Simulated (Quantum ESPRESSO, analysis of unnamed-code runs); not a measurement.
# Calculated records

### Migration in LiTaF6 (R-3): Li_i hop between interstitial places, charge +1 (Quantum ESPRESSO)

The cell holds 65 atoms: 9 Li, 8 Ta and 48 F. Cell: a = 10.883 Å, b = 10.883 Å, c = 10.883 Å, α = 56.9°, β = 56.9°, γ = 56.9°. It derives from LiTaF6 (space group R-3). Nearest the centre at fractional (0.500, 0.500, 0.250): F36 at 1.46 Å, F23 at 1.51 Å, Li65 at 1.61 Å, F38 at 2.22 Å, F19 at 2.30 Å, Li33 at 2.67 Å, Li17 at 2.67 Å, F21 at 2.71 Å. The cell carries charge +1.

| Property | Result |
| --- | --- |
| method | Quantum ESPRESSO plane-wave DFT, PBEsol, GBRV 1.5 PBEsol potentials; relaxation of all atoms of a defect supercell at fixed charge in a uniform background (and 1 further level or step) |
| program | Quantum ESPRESSO 7.5 |
| settings of one run | cutoff 544.228 eV, 237 bands, valence Ta: 13.0, Li: 3.0, F: 7.0 e, potential kinds Ta: us, Li: us, F: us, k points zone centre |
| cost | 3 runs, 1.7 h in all on 4 MPI ranks of Arm Neoverse V2, shared host (the runs of this entry) |
| notes | The cell carries charge +1 in a uniform background. The program’s warnings: negative rho. Limits: sampling at the zone centre alone can move energies of charged and open-shell states by tenths of an eV or more in cells of this size; spin–orbit coupling, which can matter with heavy atoms, is left out. |
| barrier forward | 0.45 eV |
| barrier backward | 0.44 eV |
| end less start | 0.00 eV |
| hop length | 3.24 Å |
| band iterations, as the log counts them | 26 |

The top of the band lies 0.45 eV above the start and 0.44 eV above the end, which are alike in energy and neighbours. With an assumed prefactor of 1e13 per second it gives one hop a second along this one path at about 170 K; whether such hops link up through the crystal wasn't checked.

[Hosts, paths, dates, database ids (printed as entryN), source tags and the programs' standing remarks are cut or masked in the printed files.]
